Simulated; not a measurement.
# Changed inputs in constrained RPA: SrCoO3 (Pm-3m)

Aim: hold the target of a cRPA run on SrCoO3 (Pm-3m) and move one thing at a time.

Calculated with an electronic-structure code; constrained RPA on LDA, plane waves, PAW.

In doubt: RPA on norm-conserving files with a d shell is listed as unsure (step 6), so the values of those runs are not to be relied on.

### 1. Starting point

Symmetry: Pm-3m, No. 221, cubic system. The conventional cell has a = 3.829 Å, b = 3.829 Å, c = 3.829 Å, α = 90.00°, β = 90.00°, γ = 90.00°. Nearest to Sr lie 12 O at 2.71 Å. Nearest to Co lie 6 O at 1.91 Å. O has 2 Co at 1.91 Å and 4 Sr at 2.71 Å nearest. Farther neighbours and most contacts between anions are not listed.

Coordinates:

```cif
data_structure
_symmetry_space_group_name_H-M 'Pm-3m'
_symmetry_Int_Tables_number 221
_cell_length_a 3.8289
_cell_length_b 3.8289
_cell_length_c 3.8289
_cell_angle_alpha 90.000
_cell_angle_beta 90.000
_cell_angle_gamma 90.000
_cell_volume 56.13
loop_
_atom_site_label
_atom_site_type_symbol
_atom_site_symmetry_multiplicity
_atom_site_Wyckoff_symbol
_atom_site_fract_x
_atom_site_fract_y
_atom_site_fract_z
_atom_site_occupancy
Sr1 Sr 1 a 0.00000 0.00000 0.00000 1
Co1 Co 1 b 0.50000 0.50000 0.50000 1
O1 O 3 c 0.00000 0.50000 0.50000 1
```

The cell and positions come from the Crystallography Open Database and are kept as given unless a step says otherwise. The program's search for lower electronic states was switched off, so nothing shows that the state found is the lowest. The default PAW set here is soft_2. Its files were made with PBE.

### 2. Base: Co d + anion p, bands v12 to c2, 4×4×4 mesh, medium accuracy

Constrained RPA screens the interaction with every transition except those inside the target bands, which a later many-body model would treat itself.

File input.yaml:

```yaml
crystal:
  lattice:
    - [0.0, 0.0, -3.8289]
    - [0.0, -3.8289, 0.0]
    - [-3.8289, 0.0, 0.0]
  atoms:
    - { symbol: Sr, position: [0.0, 0.0, 0.0] }
    - { symbol: Co, position: [0.5, 0.5, 0.5] }
    - { symbol: O, position: [0.5, 0.5, 0.0] }
    - { symbol: O, position: [0.0, 0.5, 0.5] }
    - { symbol: O, position: [0.5, 0.0, 0.5] }
kpoints:
  mp_grid: { grid: [6, 6, 6] }
hamiltonian:
  xc: lda
scf:
  occupations: { method: gaussian, width: 0.08 }
  n_extra_bands: 19
  max_iter: 150
  lower_state_search: "off"
output:
  crpa:
    kmesh: [4, 4, 4]
    target_bands: [v12, c2]
    projections: [{ species: Co, l: d, shell: 3 }, { species: O, l: p, shell: 2 }]
  local_orbitals:
    kmesh: [8, 8, 8]
    orbitals: [{ species: Co, l: d, shell: 3 }, { species: O, l: p, shell: 2 }]
    window: { bands: [v12, c2] }
    seedname: lo
```

Launch:

```sh
$ dft run input.yaml --threads 4 --pin off --max-ram 9216MiB --backend cpu --events-out ev --progress --plain --runs-dir out
```

Numbers of over 12 decimals in the logs are rounded to 6 here.

The program printed:

```text
scf.n_extra_bands = 19 over 23 filled bands (N_el = 45.0): the run solves 42 bands
Engine: dft, x86_64-unknown-linux-gnu
Pseudopotentials: kind: paw
Pseudopotential: Sr, paw, valence charge 10, recommended cutoff 420 eV (normal), Sr.paw
Pseudopotential: Co, paw, valence charge 17, recommended cutoff 420 eV (normal), Co.paw
Pseudopotential: O, paw, valence charge 6, recommended cutoff 420 eV (normal), O.paw
Functional definition: SPW92
  exchange = slater_x
  correlation = pw_c
Crystal: 5 atoms, lattice volume = 56.133 Å³
Basis set: ecut = 420 eV, 1045 PW (Γ)
Bands: 42, of which v1, the nominal top of the filled ones, is band 23 counted from 1 (22 counted from 0)
Symmetry: 48 space group operations
Space group: Pm-3m (ITA 221), of the structure as read, at distance tolerance 3.8e-5 Å
k-points: 20 of 216
Non-local potential: Sr, projectors of the file, l = 0: 3, l = 1: 2, l = 2: 2
Non-local potential: Co, projectors of the file, l = 0: 3, l = 1: 2, l = 2: 3, l = 3: 1
Non-local potential: O, projectors of the file, l = 0: 2, l = 1: 2, l = 2: 1
PAW form: soft (Blöchl's): semilocal exchange-correlation on the pseudo side does not see the compensation charge
PAW frozen core: Sr, regenerated for the run's functional, and the local potential with it (the file was generated under x = pbe(κ = 0.804, μ = 0.219515), c = pbe(β = 0.066725))
PAW frozen core: Co, regenerated for the run's functional, and the local potential with it (the file was generated under x = pbe(κ = 0.804, μ = 0.219515), c = pbe(β = 0.066725))
PAW frozen core: O, regenerated for the run's functional, and the local potential with it (the file was generated under x = pbe(κ = 0.804, μ = 0.219515), c = pbe(β = 0.066725))
PAW one-centre angular grid: Sr, 110 points (default); XC on 64 Gauss nodes
PAW one-centre angular grid: Co, 590 points (default); XC on 64 Gauss nodes
PAW one-centre angular grid: O, 110 points (default); XC on 64 Gauss nodes
Initial density: superposition of atomic densities (neutral atoms: chi_scale 0, normalization atom), corrected by the library's trained network
Initial wavefunctions: pseudopotential atomic-orbital guess
Functional: x = slater, c = lda
SCF iter   1: F=—  HF=-10174.020783 eV  |F-HF|=—  |Δ(HF+E_count)|=         —  Δρ=3.25e-2  dr2=5.59e-1  ethr=1.77e-3  ⟨swp⟩=7.4  Hψ=4126  notcnv=0  defer=177
preconditioner: auto → Kerker (q_TF=auto, 2.630 Å⁻¹)  [metal: Δε(μ)=0.017 eV  Ē_g=19.759 eV  σ=0.080 eV  W_gap=0.12  n_scr=18 (ndim 8)  ℏωp=29.3 eV  f_vac=0.000  D(μ)=11.56/eV (n_scr^D=202)]
SCF iter   2: F=—  HF=-10173.979790 eV  |F-HF|=—  |Δ(HF+E_count)|=   4.10e-2  Δρ=2.03e-2  dr2=2.24e-1  ethr=1.24e-3  ⟨swp⟩=1.9  Hψ=1030  notcnv=0  defer=207
[...]
Fermi energy:    9.931446 eV
--- Per-component energies (eV) ---
  E_band       = -407.335286
  E_kinetic    = 1212.439136
  E_local      = -5369.553445  (includes V_loc(G=0)·N_el)
  E_nonlocal   = 809.054005
  E_hartree    = 2105.485614
  E_xc         = -545.523136
  E_vxc        = -644.570619  (∫ρ·V_xc dr)
  E_paw        = -4481.194401  (= ΣΔE_a)
  E_vpaw       = -625.694166  (= ΣTr[D̂ρ^β])
  E_aug_tail   = 0.007268  (compensation charges beyond the density's cutoff)
  E_ewald      = -3905.640205
  E_core_change = 1.003150  (= ΣΔE_core)
  E_smearing   = -0.033269  (= −TS)
  E_closure    = -0.000000  (closes the sum)
  Σ components = -10173.955284   (vs F -10173.955284, Δ=0.00e0)
--- Band table (eV; the first three rows and the last of 20) ---
  k-point 0: bands = [... 19 lower, 8.5179, 9.1545, 9.1545, 9.2149, 9.2149, 9.2149, 15.3770, 15.3770, ... 15 higher]
  k-point 1: bands = [... 19 lower, 8.8020, 8.8020, 9.1580, 9.4336, 9.4336, 10.2332, 15.8517, 15.8704, ... 15 higher]
  k-point 2: bands = [... 19 lower, 8.7397, 8.7397, 9.1617, 9.9225, 9.9225, 11.0588, 16.8575, 16.9545, ... 15 higher]
  k-point 19: bands = [... 19 lower, 9.7109, 10.1795, 10.1795, 10.1795, 13.3810, 13.3810, 17.0925, 17.0925, ... 15 higher]
--- cRPA (band scheme, projected local orbitals): target bands 12..25 (1-based), 14 Wannier function(s), 4×4×4 mesh, 50 bands' worth read of 55 solved, ecut_chi 136.0 eV, v(q+G=0) probe_charge, pair densities all_electron ---
  bands read: the sum over 50 bands ends inside a degenerate multiplet in 1 slot, whose members it reads at an even weight; the widest, k=42: bands 49 to 51 (counted from 1) at 2/3 each
  χ-basis size per q: N_G = 196..216
  window electrons = 23.0000, filled by tetrahedron_uncorrected; constrained ε̄⁻¹(q = 0, 0) head = 0.359168; min gauge Gram eig = 0.7678
  Kanamori averages over each shell's own Wannier functions (sites counted from 0, functions from 1):
  Each shell's averages of U are screened by what lies outside the whole window alone: parameters of one model of all the shells.
    Site 1, 3D, 5 of 5 d orbitals (Wannier functions 1, 2, 3, 4, 5; wannier90's mr 1, 2, 3, 4, 5):
      screened: U = 11.4174 eV, U' = 9.8711 eV, J = 0.7786 eV
      screened, to within: U = 2.3e-2 eV, U' = 2.3e-2 eV, J = 1.2e-3 eV
      bare: V = 26.0135 eV, V' = 24.1644 eV, J = 0.9174 eV
    Site 2, 2P, 3 of 3 p orbitals (Wannier functions 6, 7, 8; wannier90's mr 1, 2, 3):
      screened: U = 7.7213 eV, U' = 6.2864 eV, J = 0.7116 eV
      screened, to within: U = 1.1e-2 eV, U' = 1.1e-2 eV, J = 9.6e-4 eV
      bare: V = 18.9741 eV, V' = 17.1491 eV, J = 0.9043 eV
    Site 3, 2P, 3 of 3 p orbitals (Wannier functions 9, 10, 11; wannier90's mr 1, 2, 3):
      screened: U = 7.7213 eV, U' = 6.2864 eV, J = 0.7116 eV
      screened, to within: U = 1.1e-2 eV, U' = 1.1e-2 eV, J = 9.6e-4 eV
      bare: V = 18.9741 eV, V' = 17.1491 eV, J = 0.9043 eV
    Site 4, 2P, 3 of 3 p orbitals (Wannier functions 12, 13, 14; wannier90's mr 1, 2, 3):
      screened: U = 7.7213 eV, U' = 6.2864 eV, J = 0.7116 eV
      screened, to within: U = 1.1e-2 eV, U' = 1.1e-2 eV, J = 9.6e-4 eV
      bare: V = 18.9741 eV, V' = 17.1491 eV, J = 0.9043 eV
  Hermiticity witness max|P − P†| over intra, direct and exchange elements: 1.78e-14 eV (screened), 7.11e-15 eV (bare)
  Reality witness max|Im| over intra, direct and exchange elements: 3.48e-8 eV (screened), 1.49e-8 eV (bare)
[key lines of the parts left out:]
SCF converged after 8 iterations
Free energy (F): -10173.955284 eV
```

It took 2.4 min on 4 threads of Intel Xeon Platinum 8259CL at 2.50GHz (Skylake/Cascade Lake), shared host; peak memory 0.76 GiB.

This step gave:

- U: 11.42 eV
- U prime (inter-orbital): 9.871 eV
- J: 0.7786 eV
- bare V: 26.01 eV
- bare J: 0.9174 eV
- stated bound on U: 0.02299 eV
- U over bare V: 0.4389
- electrons in the window: 23.00
- head of the constrained inverse dielectric matrix: 0.3592
- least eigenvalue of the projection's overlap: 0.7678
- target functions: 14
- bands in the sums: 50
- r.m.s. miss of the model bands: 1.41e-4 eV
- width of the target bands: 10.24 eV
- weight of the projected orbitals in the window: 0.9566

On the Co d shell, screening brings the on-site interaction from 26.0 eV down to U = 11.42 eV.

### 3. Changed: 2×2×2 mesh

input.yaml, the sections that differ from step 2:

```yaml
output:
  crpa:
    kmesh: [2, 2, 2]
    target_bands: [v12, c2]
    projections: [{ species: Co, l: d, shell: 3 }, { species: O, l: p, shell: 2 }]
# crystal, kpoints, hamiltonian, scf: as in step 2
```

The program printed:

```text
[...]
Crystal: 5 atoms, lattice volume = 56.133 Å³
Basis set: ecut = 420 eV, 1045 PW (Γ)
Bands: 42, of which v1, the nominal top of the filled ones, is band 23 counted from 1 (22 counted from 0)
[... 1 set-up line as in the run before ...]
[...]
k-points: 20 of 216
[...]
SCF iter   1: F=—  HF=-10174.020783 eV  |F-HF|=—  |Δ(HF+E_count)|=         —  Δρ=3.25e-2  dr2=5.59e-1  ethr=1.77e-3  ⟨swp⟩=7.4  Hψ=4126  notcnv=0  defer=177
[...]
SCF iter   8: F=-10173.955284 eV  HF=-10173.955284 eV  |F-HF|=4.26e-8  |Δ(HF+E_count)|=   2.81e-7  Δρ=6.61e-6  dr2=4.97e-8  ethr=2.22e-10  ⟨swp⟩=9.9  Hψ=4302  notcnv=0
SCF 1 converged in 8 iterations: F = -10173.955284 eV  dr2 = 4.97e-8
[...]
NSCF: frozen V_eff on 4 k-points
[...]
cRPA screening: q 1/8
cRPA screening: q 2/8
cRPA screening: q 5/8 (q-point 4)
cRPA screening: q 8/8
SCF converged after 8 iterations
Free energy (F): -10173.955284 eV
[...]
χ-basis size per q: N_G = 196..216
[...]
screened: U = 11.4630 eV, U' = 9.9091 eV, J = 0.7782 eV
      screened, to within: U = 2.1e-2 eV, U' = 2.1e-2 eV, J = 1.3e-3 eV
      bare: V = 26.0854 eV, V' = 24.2348 eV, J = 0.9184 eV
    Site 2, 2P, 3 of 3 p orbitals (Wannier functions 6, 7, 8; wannier90's mr 1, 2, 3):
      screened: U = 7.7013 eV, U' = 6.2574 eV, J = 0.7150 eV
      screened, to within: U = 9.8e-3 eV, U' = 9.8e-3 eV, J = 1.1e-3 eV
      bare: V = 19.1464 eV, V' = 17.3125 eV, J = 0.9073 eV
    Site 3, 2P, 3 of 3 p orbitals (Wannier functions 9, 10, 11; wannier90's mr 1, 2, 3):
      screened: U = 7.7013 eV, U' = 6.2574 eV, J = 0.7150 eV
      screened, to within: U = 9.8e-3 eV, U' = 9.8e-3 eV, J = 1.1e-3 eV
      bare: V = 19.1464 eV, V' = 17.3125 eV, J = 0.9073 eV
    Site 4, 2P, 3 of 3 p orbitals (Wannier functions 12, 13, 14; wannier90's mr 1, 2, 3):
      screened: U = 7.7013 eV, U' = 6.2574 eV, J = 0.7150 eV
      screened, to within: U = 9.8e-3 eV, U' = 9.8e-3 eV, J = 1.1e-3 eV
      bare: V = 19.1464 eV, V' = 17.3125 eV, J = 0.9073 eV
[...]
[key lines of the parts left out:]
Fermi energy:    9.931446 eV
```

The job ended after 13 s (4 threads; peak memory 0.65 GiB; 44 s of CPU time).

This step gave:

```
U                                                 : 11.46 eV
U prime (inter-orbital)                           : 9.909 eV
J                                                 : 0.7782 eV
bare V                                            : 26.09 eV
bare J                                            : 0.9184 eV
stated bound on U                                 : 0.02021 eV
U over bare V                                     : 0.4394
electrons in the window                           : 23.00
head of the constrained inverse dielectric matrix : 0.3386
least eigenvalue of the projection's overlap      : 0.7678
target functions                                  : 14
bands in the sums                                 : 50
width of the target bands                         : 10.24 eV
weight of the projected orbitals in the window    : 0.9566
```

On the Co d shell, screening brings the on-site interaction from 26.1 eV down to U = 11.46 eV.

### 4. Changed: accuracy high

Changes to input.yaml since step 3:

```diff
@@ -22,4 +22,5 @@
   crpa:
-    kmesh: [2, 2, 2]
+    kmesh: [4, 4, 4]
     target_bands: [v12, c2]
     projections: [{ species: Co, l: d, shell: 3 }, { species: O, l: p, shell: 2 }]
+    accuracy: high
```

The program printed:

```text
[...]
Crystal: 5 atoms, lattice volume = 56.133 Å³
Basis set: ecut = 420 eV, 1045 PW (Γ)
Bands: 42, of which v1, the nominal top of the filled ones, is band 23 counted from 1 (22 counted from 0)
[... 1 set-up line as in the run before ...]
[...]
k-points: 20 of 216
[...]
screened: U = 7.7224 eV, U' = 6.2873 eV, J = 0.7116 eV
      screened, to within: U = 8.0e-4 eV, U' = 8.0e-4 eV, J = 9.1e-5 eV
      bare: V = 18.9741 eV, V' = 17.1491 eV, J = 0.9043 eV
    Site 4, 2P, 3 of 3 p orbitals (Wannier functions 12, 13, 14; wannier90's mr 1, 2, 3):
      screened: U = 7.7224 eV, U' = 6.2873 eV, J = 0.7116 eV
      screened, to within: U = 8.0e-4 eV, U' = 8.0e-4 eV, J = 9.1e-5 eV
      bare: V = 18.9741 eV, V' = 17.1491 eV, J = 0.9043 eV
[...]
[key lines of the parts left out:]
SCF converged after 8 iterations
Free energy (F): -10173.955284 eV
Fermi energy:    9.931446 eV
```

The job ended after 4 min (4 threads; peak memory 0.84 GiB; 15 min of CPU time).

This step gave:

```
U                                                 : 11.42 eV
U prime (inter-orbital)                           : 9.873 eV
J                                                 : 0.7787 eV
bare V                                            : 26.01 eV
bare J                                            : 0.9174 eV
stated bound on U                                 : 0.001741 eV
U over bare V                                     : 0.4390
electrons in the window                           : 23.00
head of the constrained inverse dielectric matrix : 0.3592
least eigenvalue of the projection's overlap      : 0.7678
target functions                                  : 14
bands in the sums                                 : 50
width of the target bands                         : 10.24 eV
weight of the projected orbitals in the window    : 0.9566
```

On the Co d shell, screening brings the on-site interaction from 26.0 eV down to U = 11.42 eV.

### 5. Changed: smooth pair densities

Changes to input.yaml since step 4:

```diff
@@ -25,2 +25,2 @@
     projections: [{ species: Co, l: d, shell: 3 }, { species: O, l: p, shell: 2 }]
-    accuracy: high
+    pair_densities: pseudo
```

The program printed:

```text
[...]
Crystal: 5 atoms, lattice volume = 56.133 Å³
Basis set: ecut = 420 eV, 1045 PW (Γ)
Bands: 42, of which v1, the nominal top of the filled ones, is band 23 counted from 1 (22 counted from 0)
[... 1 set-up line as in the run before ...]
[...]
k-points: 20 of 216
[...]
screened, sum over states alone: U = 8.2032 eV, U' = 6.4720 eV, J = 0.8584 eV
      bare: V = 18.9741 eV, V' = 17.1491 eV, J = 0.9043 eV
    Site 4, 2P, 3 of 3 p orbitals (Wannier functions 12, 13, 14; wannier90's mr 1, 2, 3):
      screened: U = 7.7392 eV, U' = 6.2884 eV, J = 0.7193 eV
      screened, to within: U = 2.2e-3 eV, U' = 2.2e-3 eV, J = 2.0e-4 eV
      screened, sum over states alone: U = 8.2032 eV, U' = 6.4720 eV, J = 0.8584 eV
      bare: V = 18.9741 eV, V' = 17.1491 eV, J = 0.9043 eV
[...]
[key lines of the parts left out:]
SCF converged after 8 iterations
Free energy (F): -10173.955284 eV
Fermi energy:    9.931446 eV
```

Elapsed: 3.2 min, on 4 threads; peak memory 0.68 GiB.

This step gave:

```yaml
u: 11.52 eV
u_prime_inter_orbital: 9.862 eV
j: 0.8357 eV
bare_v: 26.01 eV
bare_j: 0.9174 eV
stated_bound_on_u: 0.007460 eV
u_over_bare_v: 0.4428
electrons_in_the_window: 23.00
head_of_the_constrained_inverse_dielectric_matrix: 0.3595
least_eigenvalue_of_the_projection_s_overlap: 0.7678
target_functions: 14
bands_in_the_sums: 50
width_of_the_target_bands: 10.24 eV
weight_of_the_projected_orbitals_in_the_window: 0.9566
```

On the Co d shell, screening brings the on-site interaction from 26.0 eV down to U = 11.52 eV.

### 6. Changed: potentials

This step: constrained RPA on LDA, plane waves, norm-conserving pseudopotentials.

Changes to input.yaml since step 5:

```diff
@@ -15,2 +15,3 @@
   xc: lda
+  pseudopotentials: { kind: nc }
 scf:
@@ -25,2 +26 @@
     projections: [{ species: Co, l: d, shell: 3 }, { species: O, l: p, shell: 2 }]
-    pair_densities: pseudo
```

The program printed:

```text
[...]
Crystal: 5 atoms, lattice volume = 56.133 Å³
Basis set: ecut = 1306.14654 eV, 6031 PW (Γ)
Bands: 42, of which v1, the nominal top of the filled ones, is band 23 counted from 1 (22 counted from 0)
[... 1 set-up line as in the run before ...]
[...]
k-points: 20 of 216
[...]
screened: U = 7.7505 eV, U' = 6.3152 eV, J = 0.7113 eV
      screened, to within: U = 1.1e-2 eV, U' = 1.1e-2 eV, J = 1.1e-3 eV
      bare: V = 19.0262 eV, V' = 17.1961 eV, J = 0.9064 eV
    Site 4, 2P, 3 of 3 p orbitals (Wannier functions 12, 13, 14; wannier90's mr 1, 2, 3):
      screened: U = 7.7505 eV, U' = 6.3152 eV, J = 0.7113 eV
      screened, to within: U = 1.1e-2 eV, U' = 1.1e-2 eV, J = 1.1e-3 eV
      bare: V = 19.0262 eV, V' = 17.1961 eV, J = 0.9064 eV
[...]
[key lines of the parts left out:]
SCF converged after 13 iterations
Free energy (F): -6441.045515 eV
Fermi energy:    10.099746 eV
```

It took 15 min on 4 threads; peak memory 1.6 GiB; 56 min of CPU time.

Numbers from this step:

```yaml
u: 11.46 eV
u_prime_inter_orbital: 9.912 eV
j: 0.7754 eV
bare_v: 26.07 eV
bare_j: 0.9185 eV
stated_bound_on_u: 0.02137 eV
u_over_bare_v: 0.4395
electrons_in_the_window: 23.00
head_of_the_constrained_inverse_dielectric_matrix: 0.3604
least_eigenvalue_of_the_projection_s_overlap: 0.7664
target_functions: 14
bands_in_the_sums: 50
width_of_the_target_bands: 10.20 eV
weight_of_the_projected_orbitals_in_the_window: 0.9579
```

On the Co d shell, screening brings the on-site interaction from 26.1 eV down to U = 11.46 eV.

### 7. Side by side

Times are wall times on 4 threads of Intel Xeon Platinum 8259CL at 2.50GHz (Skylake/Cascade Lake), shared host, good to a factor of about two.

| run | bare V (eV) | U (eV) | J (eV) | bound on U (eV) | width (eV) | time |
| --- | --- | --- | --- | --- | --- | --- |
| target window | 26.01 | 11.417 | 0.779 | 0.0230 | 10.24 | 2.4 min |
| 2×2×2 mesh | 26.09 | 11.463 | 0.778 | 0.0202 | 10.24 | 13 s |
| accuracy high | 26.01 | 11.419 | 0.779 | 0.0017 | 10.24 | 4 min |
| smooth pair densities | 26.01 | 11.518 | 0.836 | 0.0075 | 10.24 | 3.2 min |
| potentials | 26.07 | 11.456 | 0.775 | 0.0214 | 10.20 | 15 min |

### 8. Summary of results

```yaml
target_window: U 11.42 eV, J 0.78 eV
2x2x2_mesh: U 11.46 eV, J 0.78 eV
accuracy_high: U 11.42 eV, J 0.78 eV
smooth_pair_densities: U 11.52 eV, J 0.84 eV
potentials: U 11.46 eV, J 0.78 eV
```

What this shows: 2×2×2 mesh moves U by +0.05 eV at 0.092 times the time. Accuracy high moves U by +0.002 eV (within the solver's bounds, for the mean over orbitals). Smooth pair densities moves U by +0.10 eV. Potentials moves U by +0.04 eV (within the solver's bounds, for the mean over orbitals) at 6.5 times the time. The printed bound covers the solver alone, not the mesh, and no denser mesh than the base was run. The parent state is non-magnetic and the interaction static (zero frequency); U depends on the window and the orbitals, so it belongs to this model alone. A window that holds the anion p bands defines a model with explicit ligands; its U belongs to that model and is not the U of DFT+U.

[Paths, hosts, dates, memory and timing lines, banners, echoed tables and standing remarks are left out of the program output.]

[Logs are printed without paths, hosts, clocks, repeated set-up lines and the standing remarks that a program may print on its own settings, such as how far it seeks lower states.]

[Runs of the session that timed out or met a known fault of the program may be left out.]

[Hosts, paths, dates, database ids (printed as entryN), source tags and the programs' standing remarks are cut or masked in the printed files.]
